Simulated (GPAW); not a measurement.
**MgTe (P6_3mc): G0W0 on several meshes in GPAW**

Aim: the GW shift of MgTe (P6_3mc) against the k mesh.

Main program and level: GPAW 26.7.0; PBE and many-body steps on it, plane waves.

Report form: the programs' logs are mostly left out.

**1. The starting structure**

It takes space group P6_3mc (No. 186, hexagonal). The conventional cell has a = 4.520 Å, b = 4.520 Å, c = 7.330 Å, α = 90.00°, β = 90.00°, γ = 120.00°. Nearest to Mg lie 4 Te at 2.74 to 2.82 Å. Nearest to Te lie 4 Mg at 2.74 to 2.82 Å. Farther neighbours and most contacts between anions are not listed.

Structure file:

```
Mg Te
1.0
     4.52000    0.00000    0.00000
    -2.26000    3.91443    0.00000
     0.00000    0.00000    7.33000
Mg Te
2 2
Direct
  0.33333 0.66667 0.00000
  0.66667 0.33333 0.50000
  0.33333 0.66667 0.38500
  0.66667 0.33333 0.88500
```

The cell and positions come from the Crystallography Open Database and are kept as given unless a step says otherwise. Spin-orbit coupling is left out unless a step names it.

**2. Empty states on the mesh, 3×3×2 mesh, 220 bands**

This step: GPAW 26.7.0; DFT, PBE, plane waves, PAW.

The sums over transitions need many empty states on a uniform mesh; this step solves for them.

The input, run.py:

```python
import json
import numpy as np
from gpaw.mpi import world
from gpaw import GPAW

calc = GPAW('gs.gpw').fixed_density(kpts={'size': (3, 3, 2), 'gamma': True},
    parallel={'domain': 1, 'band': 1},
    txt='nscf.txt')
calc.diagonalize_full_hamiltonian(nbands=220)
calc.write('full.gpw', mode='all')
res = {}
kpts = calc.get_ibz_k_points()
res['kpts'] = kpts
res['eigenvalues'] = [calc.get_eigenvalues(kpt=k) for k in range(len(kpts))]
res['n_electrons'] = calc.get_number_of_electrons()

if world.rank == 0:
    with open('result.json', 'w') as f:
        json.dump(res, f, default=lambda x: x.tolist())
```

Started as:

```
mpirun -n 4 gpaw python run.py
```

The job ended after 37 s (4 MPI ranks of Arm Neoverse V2, shared host; peak memory 2.7 GiB; 2.4 min of CPU time).

This step gave:

* gap: 2.573 eV
* k of the valence top: 0, 0, 0
* k of the conduction bottom: 0, 0, 0
* least direct gap: 2.573 eV
* k points computed: 6
* lowest point of the top converged band, above the valence top: 71.2625 eV

On this mesh the gap is 2.573 eV.

**3. 3×3×2**

G0W0 replaces the xc potential by the self-energy, built once from these orbitals. Only a window of levels is corrected, while the sums run over the empty bands that the input names.

This step: G0W0 on PBE, plane waves, PAW.

The input, run.py:

```python
import json
import numpy as np
from gpaw.mpi import world
from gpaw.response.g0w0 import G0W0

gw = G0W0('full.gpw',
    filename='gw',
    kpts=[0],
    bands=(14, 18),
    ecut=48,
    nbands=97,
    integrate_gamma='WS',
    ppa=True)
gw.calculate()
res = {mode: {k: v for k, v in r.items() if k != 'sigma_eskwn'}
       for mode, r in gw.all_results.items()}

if world.rank == 0:
    with open('result.json', 'w') as f:
        json.dump(res, f, default=lambda x: x.tolist())
```

Started as:

```
mpirun -n 4 gpaw python run.py
```

Run time: 11 s. Hardware: 4 MPI ranks; peak memory 1.2 GiB; 42 s of CPU time.

This step gave:

- G0W0 gap on the points computed: 3.576 eV
- least direct G0W0 gap on the computed points: 3.576 eV
- Z at the valence top: 0.7952
- Z at the conduction bottom: 0.8122
- starting gap on the mesh: 2.573 eV
- k of the valence top: 0, 0, 0
- k of the conduction bottom: 0, 0, 0

The gap on the mesh goes from 2.57 eV to 3.58 eV, a correction of +1.00 eV.

**4. Empty states on the mesh, 3×3×1 mesh, 107 bands**

This step: DFT, PBE, plane waves, PAW.

The input, run.py:

```python
import json
import numpy as np
from gpaw.mpi import world
from gpaw import GPAW

calc = GPAW('gs.gpw').fixed_density(kpts={'size': (3, 3, 1), 'gamma': True},
    nbands=124,
    convergence={'bands': 107},
    txt='nscf.txt')
calc.write('full.gpw', mode='all')
res = {}
kpts = calc.get_ibz_k_points()
res['kpts'] = kpts
res['eigenvalues'] = [calc.get_eigenvalues(kpt=k) for k in range(len(kpts))]
res['n_electrons'] = calc.get_number_of_electrons()

if world.rank == 0:
    with open('result.json', 'w') as f:
        json.dump(res, f, default=lambda x: x.tolist())
```

Started as:

```
mpirun -n 4 gpaw python run.py
```

The job ended after 9.9 s (4 MPI ranks; peak memory 0.69 GiB).

This step gave:

```yaml
gap: 2.573 eV
k_of_the_valence_top: 0, 0, 0
k_of_the_conduction_bottom: 0, 0, 0
least_direct_gap: 2.573 eV
k_points_computed: 3
lowest_point_of_the_top_converged_band_above_the_valence_top: 40.35 eV
```

On this mesh the gap is 2.573 eV.

**5. 3×3×1**

This step: G0W0 on PBE, plane waves, PAW.

The input, run.py:

```python
import json
import numpy as np
from gpaw.mpi import world
from gpaw.response.g0w0 import G0W0

gw = G0W0('full.gpw',
    filename='gw',
    kpts=[0],
    bands=(14, 18),
    ecut=48,
    nbands=97,
    integrate_gamma='WS',
    ppa=True)
gw.calculate()
res = {mode: {k: v for k, v in r.items() if k != 'sigma_eskwn'}
       for mode, r in gw.all_results.items()}

if world.rank == 0:
    with open('result.json', 'w') as f:
        json.dump(res, f, default=lambda x: x.tolist())
```

Started as:

```
mpirun -n 4 gpaw python run.py
```

Run time: 5.6 s. Hardware: 4 MPI ranks; peak memory 1.2 GiB.

This step gave:

```
G0W0 gap on the points computed              : 3.563 eV
least direct G0W0 gap on the computed points : 3.563 eV
Z at the valence top                         : 0.7905
Z at the conduction bottom                   : 0.8077
starting gap on the mesh                     : 2.573 eV
k of the valence top                         : 0, 0, 0
k of the conduction bottom                   : 0, 0, 0
```

Against G0W0 in GPAW (3×3×2 mesh, 97 bands, screening to 48 eV, Godby-Needs plasmon pole), the gap moves by −0.013 eV.

**6. Side by side**

Times are wall times on 4 MPI ranks of Arm Neoverse V2, shared host, good to a factor of about two.

| run | mesh | bands | screening cutoff (eV) | DFT gap (eV) | gap on the mesh (eV) | direct (eV) | time |
| --- | --- | --- | --- | --- | --- | --- | --- |
| 3×3×2 | 3×3×2 | 97 | 48 | 2.573 | 3.576 | 3.576 | 11 s |
| 3×3×1 | 3×3×1 | 97 | 48 | 2.573 | 3.563 | 3.563 | 5.6 s |

**7. Outcome**

```yaml
3x3x2: 3.576 eV
3x3x1: 3.563 eV
known_limits: not at the basis limit; no spin-orbit coupling; coarse k mesh
```

**Reading.** 3×3×1: −0.013 eV against 3×3×2. Bands and cutoff are finite, so the gap is not at the basis limit. The miss can reach some tenths of an eV and take either sign; the mesh is an error of its own. These stock PAW sets were not made for GW; the filled d or f shell of Te lies in the frozen core, which bears on start and correction. In the G0W0 runs levels were corrected at 1 k point alone, so a gap called «on the mesh» is the least over those, and an edge elsewhere would be missed. The 3×3×2 mesh is coarse for this cell, which bears on the long-range parts of exchange and screening. Mesh or cutoff lie under what a gap needs, so these runs test behaviour and cost; their gaps are not to be quoted. The many-body steps are scalar-relativistic: spin-orbit coupling is not in them.

[Paths, hosts, dates, memory and timing lines, banners, echoed tables and standing remarks are left out of the program output.]

[Logs are printed without paths, hosts, clocks, repeated set-up lines and the standing remarks that a program may print on its own settings, such as how far it seeks lower states.]

[Runs of the session that timed out or met a known fault of the program may be left out.]

[Hosts, paths, dates, database ids (printed as entryN), source tags and the programs' standing remarks are cut or masked in the printed files.]
